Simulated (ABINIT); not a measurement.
KI (Pm-3m), treated twice.

```
K I
1.0
     4.29120    0.00000    0.00000
     0.00000    4.29120    0.00000
     0.00000    0.00000    4.29120
K I
1 1
Direct
  0.00000 0.00000 0.00000
  0.50000 0.50000 0.50000
```

The cell and positions are those that the Materials Project relaxed with its own functionals (PBE, PBE+U or r2SCAN), kept fixed. This is not the form that KI usually takes at ambient conditions. Spin-orbit coupling is left out unless a run names it.

The first (ABINIT, G0W0 on LDA, norm-conserving files, 2×2×2 mesh, 60 bands, screening to 106.1 eV, Godby-Needs plasmon pole) moved the gap on the mesh from 2.98 eV to 4.85 eV.

What gap does the second give (ABINIT, evGW on LDA, norm-conserving files, 2×2×2 mesh, 60 bands, screening to 106.1 eV, Godby-Needs plasmon pole, carried to self-consistency)?

5.65 eV, that is +0.79 eV from the first. Updating W too weakens the screening and widens the gap further.

The 2×2×2 mesh is coarse for this cell, which bears on the long-range parts of exchange and screening.

In the updated screening the q = 0 part is built from Kohn-Sham bands under a rigid shift, the other q from the quasiparticle levels.

Measured cost of this study's runs, whether or not they are used above (ABINIT, LDA, KI, 2 atoms, cutoff 32 Ha), all on 4 MPI ranks of Arm Neoverse N1, shared host:

| run | k-mesh | bands | screening cutoff | frequencies | runs | wall time |
| --- | --- | --- | --- | --- | --- | --- |
| SCF | 6×6×6 | – | – | – | 1 | 19 s |
| states at fixed density | 2×2×2 | 66 | – | – | 1 | 14 s |
| screening | 2×2×2 | 60 | 3.9 Ha | plasmon pole | 1 | 5.9 s |
| G0W0 self-energy | 2×2×2 | 60 | 3.9 Ha | plasmon pole | 1 | 6.5 s |
| screening, one cycle | 2×2×2 | 60 | 3.9 Ha | plasmon pole | 8 | 4.6 to 4.7 s each |
| evGW self-energy, one cycle | 2×2×2 | 60 | 3.9 Ha | plasmon pole | 4 | 19 s each |

Each time is that of one step. Some steps read the files of earlier runs, which need not all be listed here.

[Paths, hosts, dates, memory and timing lines, banners, echoed tables and standing remarks are left out of the program output.]

[Logs are printed without paths, hosts, clocks, repeated set-up lines and the standing remarks that a program may print on its own settings, such as how far it seeks lower states.]

[Runs of the session that timed out or met a known fault of the program may be left out.]

[Hosts, paths, dates, database ids (printed as entryN), source tags and the programs' standing remarks are cut or masked in the printed files.]

[G0W0 gaps are taken among the corrected bands and points alone; a level outside them can change the order at an edge.]

[Where the unnamed code stands beside ABINIT at settings called matched, ABINIT's density can come from a denser mesh and the files from another edition; pairs whose starting gaps differed by over 0.03 eV were left out, so agreement reads better than it is.]
